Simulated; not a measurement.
# Magnetic state of AlFe3 from several starts

A self-consistent run ends on one state, which hangs on the start. Several orders of AlFe3 are therefore started and their energies compared.

Program: an electronic-structure code. Level of theory: PBEsol; plane-wave spin-polarised DFT, collinear, PAW, self-consistent single point; PAW set soft_1. Results are calculated unless marked as measured.

## (1) Set-up

It takes space group Pm-3m (No. 221, cubic). The conventional cell has a = 3.639 Å, b = 3.639 Å, c = 3.639 Å, α = 90.00°, β = 90.00°, γ = 90.00°. Al has 12 Fe at 2.57 Å nearest. Nearest to Fe lie 4 Al at 2.57 Å and 8 Fe at 2.57 Å. Farther neighbours are not listed.

Coordinates:

```cif
data_structure
_symmetry_space_group_name_H-M 'Pm-3m'
_symmetry_Int_Tables_number 221
_cell_length_a 3.6393
_cell_length_b 3.6393
_cell_length_c 3.6393
_cell_angle_alpha 90.000
_cell_angle_beta 90.000
_cell_angle_gamma 90.000
_cell_volume 48.20
loop_
_atom_site_label
_atom_site_type_symbol
_atom_site_symmetry_multiplicity
_atom_site_Wyckoff_symbol
_atom_site_fract_x
_atom_site_fract_y
_atom_site_fract_z
_atom_site_occupancy
Al1 Al 1 a 0.00000 0.00000 0.00000 1
Fe1 Fe 3 c 0.00000 0.50000 0.50000 1
```

## (2) Start 1: ferro +++

A self-consistent run from these starting moments shows which magnetic state they lead to.

All moments start parallel, the simplest order.

input.yaml reads:

```yaml
crystal:
  lattice:
    - [3.63929111, 0.0, 0.0]
    - [0.0, 3.63929111, 0.0]
    - [0.0, 0.0, 3.63929111]
  atoms:
    - { symbol: Al, position: [0.0, 0.0, 0.0] }
    - { symbol: Fe, position: [0.0, 0.5, 0.5], spin: 2.8 }
    - { symbol: Fe, position: [0.5, 0.0, 0.5], spin: 2.8 }
    - { symbol: Fe, position: [0.5, 0.5, 0.0], spin: 2.8 }
magnetization:
  spin_polarized: true
kpoints:
  mp_grid: { grid: [12, 12, 12] }
hamiltonian:
  xc: pbesol
  pseudopotentials: { kind: paw, paw: { folder: soft_1 }, xc_functional: pbe }
scf:
  occupations: { method: fermi_dirac, width: 0.1 }
  lower_state_search: "off"
checkpoint:
  write: ground.run
  compress: false
  write_wavefunctions: false
  write_every: 100000
```

Run with:

```bash
dft run input.yaml --threads 4 --pin off --max-ram 8192MiB --backend cpu --events-out ev --progress --plain --runs-dir out
```

Numbers of over 12 decimals in the logs are rounded to 6 here.

Log:

```text
Engine: dft, aarch64-unknown-linux-gnu
Pseudopotentials: kind: paw
Pseudopotential: Al, paw, valence charge 3, recommended cutoff 420 eV (normal), soft_1/Al.paw
Pseudopotential: Fe, paw, valence charge 16, recommended cutoff 420 eV (normal), soft_1/Fe.paw
Functional definition: PBEsol
  exchange = pbesol_x
  correlation = pbesol_c
Crystal: 4 atoms, lattice volume = 48.200 Å³
Basis set: ecut = 420 eV, 925 PW (Γ)
Bands: 36, of which v1, the nominal top of the filled ones, is band 26 counted from 1 (25 counted from 0)
Symmetry: 48 space group operations
Space group: Pm-3m (ITA 221), of the structure as read, at distance tolerance 3.6e-5 Å
Magnetic group: BNS 221.92 (UNI 1594), of the structure as read, at distance tolerance 3.6e-5 Å
k-points: 84 of 1728
Non-local potential: Al, projectors of the file, l = 0: 2, l = 1: 2, l = 2: 1
Non-local potential: Fe, projectors of the file, l = 0: 3, l = 1: 2, l = 2: 3, l = 3: 1
PAW form: soft (Blöchl's): semilocal exchange-correlation on the pseudo side does not see the compensation charge
PAW frozen core: Al, regenerated for the run's functional, and the local potential with it (the file was generated under x = pbe(κ = 0.804, μ = 0.219515), c = pbe(β = 0.066725))
PAW frozen core: Fe, regenerated for the run's functional, and the local potential with it (the file was generated under x = pbe(κ = 0.804, μ = 0.219515), c = pbe(β = 0.066725))
PAW one-centre angular grid: Al, 110 points (default); XC on 64 Gauss nodes
PAW one-centre angular grid: Fe, 590 points (default); XC on 64 Gauss nodes
Initial density: superposition of atomic densities (chi_scale 0.1, normalization cell)
Starting moments: Σ|m| = 8.4 μB on 3 of 4 sites
Initial wavefunctions: pseudopotential atomic-orbital guess
Functional: x = pbesol(κ = 0.804, μ = 0.123457), c = pbesol(β = 0.046)
iter 1 solved again at ethr=1.68e-3 eV; its pass at ethr=3.10e-3 eV (dr2=8.57e-1 eV) is discarded
SCF iter   1: F=—  HF=-13871.626878 eV  |F-HF|=—  |Δ(HF+E_count)|=         —  Δρ=5.17e-2 (↑5.17e-2 ↓3.17e-2)  dr2=8.62e-1  dr2_m=5.45e-1  M=7.013 μB ∫|m|=7.201 μB  β_m=0.30  ethr=1.68e-3  ⟨swp⟩=1.3  Hψ=28485  notcnv=0
preconditioner: auto → Kerker (q_TF=auto, 2.754 Å⁻¹)  [metal: Δε(μ)=0.012 eV  Ē_g=7.410 eV  σ=0.100 eV  W_gap=0.03  n_scr=18 (ndim 8)  ℏωp=27.8 eV  f_vac=0.000  D(μ)=2.06/eV (n_scr^D=18)]
spin=Collinear: Kerker preconditioning applied to the charge; magnetization (m = ρ↑ − ρ↓) channel mixes plain (no charge-response kernel on spin).
SCF iter   2: F=—  HF=-13871.745585 eV  |F-HF|=—  |Δ(HF+E_count)|=   1.19e-1  Δρ=2.99e-2 (↑2.99e-2 ↓2.61e-2)  dr2=4.07e-1  dr2_m=2.63e-1  M=6.954 μB ∫|m|=7.193 μB  β_m=0.30  ethr=1.68e-3  ⟨swp⟩=2.0  Hψ=7439  notcnv=0
SCF iter   3: F=—  HF=-13871.751664 eV  |F-HF|=—  |Δ(HF+E_count)|=   6.08e-3  Δρ=1.94e-2 (↑1.91e-2 ↓1.94e-2)  dr2=1.92e-1  dr2_m=1.35e-1  M=6.914 μB ∫|m|=7.193 μB  β_m=0.30  ethr=7.98e-4  ⟨swp⟩=2.0  Hψ=7789  notcnv=0  defer=45
SCF iter   4: F=—  HF=-13871.755023 eV  |F-HF|=—  |Δ(HF+E_count)|=   3.36e-3  Δρ=1.42e-2 (↑1.21e-2 ↓1.42e-2)  dr2=2.04e-2  dr2_m=6.74e-2  M=6.886 μB ∫|m|=7.199 μB  β_m=0.30  ethr=3.76e-4  ⟨swp⟩=2.1  Hψ=10178  notcnv=0  defer=81
SCF iter   5: F=—  HF=-13871.780360 eV  |F-HF|=—  |Δ(HF+E_count)|=   2.53e-2  Δρ=9.91e-3 (↑8.95e-3 ↓9.91e-3)  dr2=6.55e-3  dr2_m=3.65e-2  M=6.862 μB ∫|m|=7.201 μB  β_m=0.30  ethr=3.99e-5  ⟨swp⟩=1.2  Hψ=6678  notcnv=0  defer=86
SCF iter   6: F=—  HF=-13871.793182 eV  |F-HF|=—  |Δ(HF+E_count)|=   1.28e-2  Δρ=6.99e-3 (↑6.99e-3 ↓6.35e-3)  dr2=3.22e-4  dr2_m=1.96e-2  M=6.844 μB ∫|m|=7.203 μB  β_m=0.30  ethr=1.28e-5  ⟨swp⟩=2.0  Hψ=8864  notcnv=0  defer=86
SCF iter   7: F=—  HF=-13871.805332 eV  |F-HF|=—  |Δ(HF+E_count)|=   1.21e-2  Δρ=5.35e-3 (↑5.35e-3 ↓4.66e-3)  dr2=6.46e-4  dr2_m=1.09e-2  M=6.829 μB ∫|m|=7.202 μB  β_m=0.30  ethr=6.32e-7  ⟨swp⟩=2.1  Hψ=10334  notcnv=0  defer=88
SCF iter   8: F=—  HF=-13871.812042 eV  |F-HF|=—  |Δ(HF+E_count)|=   6.71e-3  Δρ=3.71e-3 (↑3.71e-3 ↓3.62e-3)  dr2=7.05e-5  dr2_m=5.92e-3  M=6.817 μB ∫|m|=7.202 μB  β_m=0.30  ethr=6.32e-7  ⟨swp⟩=2.0  Hψ=9142  notcnv=0  defer=90
Mixer restart at iter 8: flushing history
spin-set hold released at iteration 8 (site moments contracting): the magnetisation degrees of freedom join the quasi-Newton model from the next iteration; the mixer history was flushed
SCF iter   9: F=—  HF=-13871.815516 eV  |F-HF|=—  |Δ(HF+E_count)|=   3.47e-3  Δρ=2.78e-3 (↑2.78e-3 ↓2.71e-3)  dr2=6.80e-5  dr2_m=3.32e-3  M=6.808 μB ∫|m|=7.202 μB  β_m=0.65  ethr=1.38e-7  ⟨swp⟩=2.0  Hψ=10321  notcnv=0  defer=100
SCF iter  10: F=—  HF=-13871.819882 eV  |F-HF|=—  |Δ(HF+E_count)|=   4.37e-3  Δρ=3.04e-4 (↑2.81e-4 ↓3.04e-4)  dr2=8.60e-5  dr2_m=6.65e-6  M=6.780 μB ∫|m|=7.201 μB  β_m=0.66  ethr=1.33e-7  ⟨swp⟩=2.8  Hψ=11228  notcnv=0  defer=101
SCF iter  11: F=—  HF=-13871.819883 eV  |F-HF|=—  |Δ(HF+E_count)|=   8.57e-7  Δρ=1.98e-4 (↑1.98e-4 ↓1.41e-4)  dr2=2.37e-5  dr2_m=5.34e-6  M=6.778 μB ∫|m|=7.200 μB  β_m=0.67  ethr=1.33e-7  ⟨swp⟩=2.0  Hψ=9240  notcnv=0  defer=105
SCF iter  12: F=—  HF=-13871.819882 eV  |F-HF|=—  |Δ(HF+E_count)|=   8.81e-7  Δρ=5.38e-5 (↑5.11e-5 ↓5.38e-5)  dr2=7.61e-7  dr2_m=8.85e-7  M=6.778 μB ∫|m|=7.200 μB  β_m=0.83  ethr=4.64e-8  ⟨swp⟩=2.1  Hψ=7584  notcnv=0  defer=105
SCF iter  13: F=—  HF=-13871.819883 eV  |F-HF|=—  |Δ(HF+E_count)|=   7.71e-7  Δρ=1.93e-5 (↑1.93e-5 ↓1.55e-5)  dr2=1.16e-7  dr2_m=9.31e-8  M=6.777 μB ∫|m|=7.200 μB  β_m=0.92  ethr=1.49e-9  ⟨swp⟩=2.3  Hψ=8786  notcnv=0  defer=105
iter 14 met the thresholds in force, and the SCF goes on: an eigenvalue changes by 0.58 meV, over its tolerance of 0.50 meV (output.eigenvalues, Limitations)
SCF iter  14: F=-13871.819883 eV  HF=-13871.819883 eV  |F-HF|=3.23e-8  |Δ(HF+E_count)|=   7.12e-8  Δρ=7.62e-6 (↑7.62e-6 ↓3.06e-6)  dr2=3.07e-8  dr2_m=5.12e-9  M=6.777 μB ∫|m|=7.199 μB  β_m=0.96  ethr=1.96e-10  ⟨swp⟩=2.1  Hψ=11176  notcnv=0
SCF iter  15: F=-13871.819883 eV  HF=-13871.819883 eV  |F-HF|=3.49e-10  |Δ(HF+E_count)|=   5.38e-9  Δρ=9.03e-7 (↑2.69e-7 ↓9.03e-7)  dr2=6.25e-10  dr2_m=6.02e-11  M=6.777 μB ∫|m|=7.199 μB  ethr=6.03e-11  ⟨swp⟩=1.0  Hψ=14914  notcnv=0
SCF 1 converged in 15 iterations: F = -13871.819883 eV  dr2 = 6.25e-10
  greatest PAW one-centre occupation: 1.001 electrons in one spin orbital (limit 2), on the Fe atom at site 3 (counted from 0), in its partial waves of l = 1
SCF converged after 15 iterations
an eigenvalue changed by more than its tolerance at an iteration that met the thresholds in force, so the SCF went on 1 time: the last check found none over its tolerance
Magnetization: 6.7771 μB (28.8885 up, 22.1115 down)
Absolute magnetization: 7.1995 μB (∫|ρ↑−ρ↓|, with the PAW one-centre terms)
Spin contamination: 0.1268 ħ² per cell (⟨S²⟩ above its minimum at these occupations)
Per-site moments (μB) at R_I (Å): [(-0.098059, 1.061514), (2.306216, 1.061514), (2.306216, 1.061514), (2.306216, 1.061514)]
Free energy (F): -13871.819883 eV
Harris-Foulkes:  -13871.819883 eV  (|F-HF|=3.49e-10)
Internal energy: -13871.738628 eV  (E = F + TS)
E sigma→0 (E₀):  -13871.779256 eV
Entropy (-TS):   -0.081255 eV (-20.314 meV/atom)
Fermi energy:    15.629043 eV
--- Per-component energies (eV) ---
  E_band       = -743.938732
  E_kinetic    = 1016.581625
  E_local      = -7651.712049  (includes V_loc(G=0)·N_el)
  E_nonlocal   = 884.063834
  E_hartree    = 3219.737809
  E_xc         = -368.196888
  E_vxc        = -455.974787  (∫ρ·V_xc dr)
  E_paw        = -4509.272535  (= ΣΔE_a)
  E_vpaw       = -976.367365  (= ΣTr[D̂ρ^β])
  E_aug_tail   = -0.003056  (compensation charges beyond the density's cutoff)
  E_ewald      = -6463.494112
  E_core_change = 0.556745  (= ΣΔE_core)
  E_smearing   = -0.081255  (= −TS)
  E_closure    = 0.000000  (closes the sum)
  Σ components = -13871.819883   (vs F -13871.819883, Δ=0.00e0)
```

The job ended after 7.2 s (4 threads of Arm Neoverse V1, shared host; peak memory 0.45 GiB; 27 s of CPU time).

Site moment by atom:

```
atom  site moment (μB)
 Al1             -0.10
 Fe2              2.31
 Fe3              2.31
 Fe4              2.31
```

The run ends ferromagnetic, with moments up to 2.31 μB.

## (3) Run 2 (ferri ++−)

Now an order with opposed moments, at the same cutoff and smearing.

Edit input.yaml of step 2 so:

```diff
@@ -9,3 +9,3 @@
     - { symbol: Fe, position: [0.5, 0.0, 0.5], spin: 2.8 }
-    - { symbol: Fe, position: [0.5, 0.5, 0.0], spin: 2.8 }
+    - { symbol: Fe, position: [0.5, 0.5, 0.0], spin: -2.8 }
 magnetization:
```

Log:

```text
[...]
Crystal: 4 atoms, lattice volume = 48.200 Å³
Basis set: ecut = 420 eV, 925 PW (Γ)
Bands: 36, of which v1, the nominal top of the filled ones, is band 26 counted from 1 (25 counted from 0)
Symmetry: 16 space group operations
[...]
k-points: 196 of 1728
[...]
Starting moments: Σ|m| = 8.4 μB on 3 of 4 sites
[...]
SCF iter  26: F=-13871.205701 eV  HF=-13871.205701 eV  |F-HF|=7.23e-9  |Δ(HF+E_count)|=   3.51e-7  Δρ=2.50e-6 (↑2.50e-6 ↓1.72e-6)  dr2=6.99e-9  dr2_m=1.00e-10  M=1.813 μB ∫|m|=5.775 μB  ethr=3.20e-11  ⟨swp⟩=1.0  Hψ=40334  notcnv=0
SCF 1 converged in 26 iterations: F = -13871.205701 eV  dr2 = 6.99e-9
[...]
SCF converged after 26 iterations
[...]
Magnetization: 1.8130 μB (26.4065 up, 24.5935 down)
Absolute magnetization: 5.7761 μB (∫|ρ↑−ρ↓|, with the PAW one-centre terms)
[...]
Per-site moments (μB) at R_I (Å): [(-0.020666, 1.061514), (1.841289, 1.061514), (1.841289, 1.061514), (-1.848084, 1.061514)]
Free energy (F): -13871.205701 eV
[...]
Internal energy: -13871.025140 eV  (E = F + TS)
E sigma→0 (E₀):  -13871.115420 eV
Entropy (-TS):   -0.180561 eV (-45.140 meV/atom)
Fermi energy:    15.616741 eV
[...]
```

It took 27 s on 4 threads; peak memory 0.68 GiB.

Site moment by atom:

```
atom  site moment (μB)
 Al1             -0.02
 Fe2              1.84
 Fe3              1.84
 Fe4             -1.85
```

The run ends ferrimagnetic, with moments up to 1.85 μB, 154 meV an atom above the first run in free energy.

## (4) Run 3 (antiferro q=(0,0,1/2) +−−++−)

Wavevectors q are in fractions of the reciprocal vectors of the first cell as typed.

The cell is doubled to 8 atoms to hold this order.

input.yaml, the sections that differ from step 3:

```yaml
crystal:
  lattice:
    - [3.63929111, 0.0, 0.0]
    - [0.0, 3.63929111, 0.0]
    - [0.0, 0.0, 7.27858222]
  atoms:
    - { symbol: Al, position: [0.0, 0.0, 0.0] }
    - { symbol: Al, position: [0.0, 0.0, 0.5] }
    - { symbol: Fe, position: [0.0, 0.5, 0.25], spin: 2.8 }
    - { symbol: Fe, position: [0.0, 0.5, 0.75], spin: -2.8 }
    - { symbol: Fe, position: [0.5, 0.0, 0.25], spin: -2.8 }
    - { symbol: Fe, position: [0.5, 0.0, 0.75], spin: 2.8 }
    - { symbol: Fe, position: [0.5, 0.5, 0.0], spin: 2.8 }
    - { symbol: Fe, position: [0.5, 0.5, 0.5], spin: -2.8 }
kpoints:
  mp_grid: { grid: [12, 12, 6] }
# magnetization, hamiltonian, scf, checkpoint: as in step 3
```

Log:

```text
[...]
Crystal: 8 atoms, lattice volume = 96.401 Å³
Basis set: ecut = 420 eV, 1841 PW (Γ)
Bands: 72, of which v1, the nominal top of the filled ones, is band 51 counted from 1 (50 counted from 0)
Symmetry: 8 space group operations
[...]
k-points: 112 of 864 (time reversal used)
[...]
Starting moments: Σ|m| = 16.8 μB on 6 of 8 sites
[...]
Per-site moments (μB) at R_I (Å): [(-0.024489, 1.061514), (0.024489, 1.061514), (1.905002, 1.061514), (-1.905002, 1.061514), (-1.905002, 1.061514), (1.905002, 1.061514), (1.930832, 1.061514), (-1.930832, 1.061514)]
Free energy (F): -27742.418703 eV
[...]
Internal energy: -27742.054197 eV  (E = F + TS)
E sigma→0 (E₀):  -27742.236450 eV
Entropy (-TS):   -0.364506 eV (-45.563 meV/atom)
Fermi energy:    15.602020 eV
[...]
[key lines of the parts left out:]
SCF converged after 21 iterations
Magnetization: 0.0000 μB (51.0000 up, 51.0000 down)
```

Elapsed: 43 s, on 4 threads; peak memory 1 GiB; 2.8 min of CPU time.

Site moment by atom:

```
atom  site moment (μB)
 Al1             -0.02
 Al2              0.02
 Fe3              1.91
 Fe4             -1.91
 Fe5             -1.91
 Fe6              1.91
 Fe7              1.93
 Fe8             -1.93
```

The run ends antiferromagnetic, with moments up to 1.93 μB, 153 meV an atom above the first run in free energy.

(Part 1 of 2 ends here.)

[Logs and program files are shortened in this print: banners, set-up blocks, solver, clock and traceback lines can be left out without a mark of their own.]

[Logs are printed without paths, hosts, clocks, repeated set-up lines and the standing remarks that a program may print on its own settings, such as how far it seeks lower states.]

[Hosts, paths, dates, database ids (printed as entryN), source tags and the programs' standing remarks are cut or masked in the printed files.]

[Where a cell is said to come from a database of computed structures, the database is the Materials Project.]
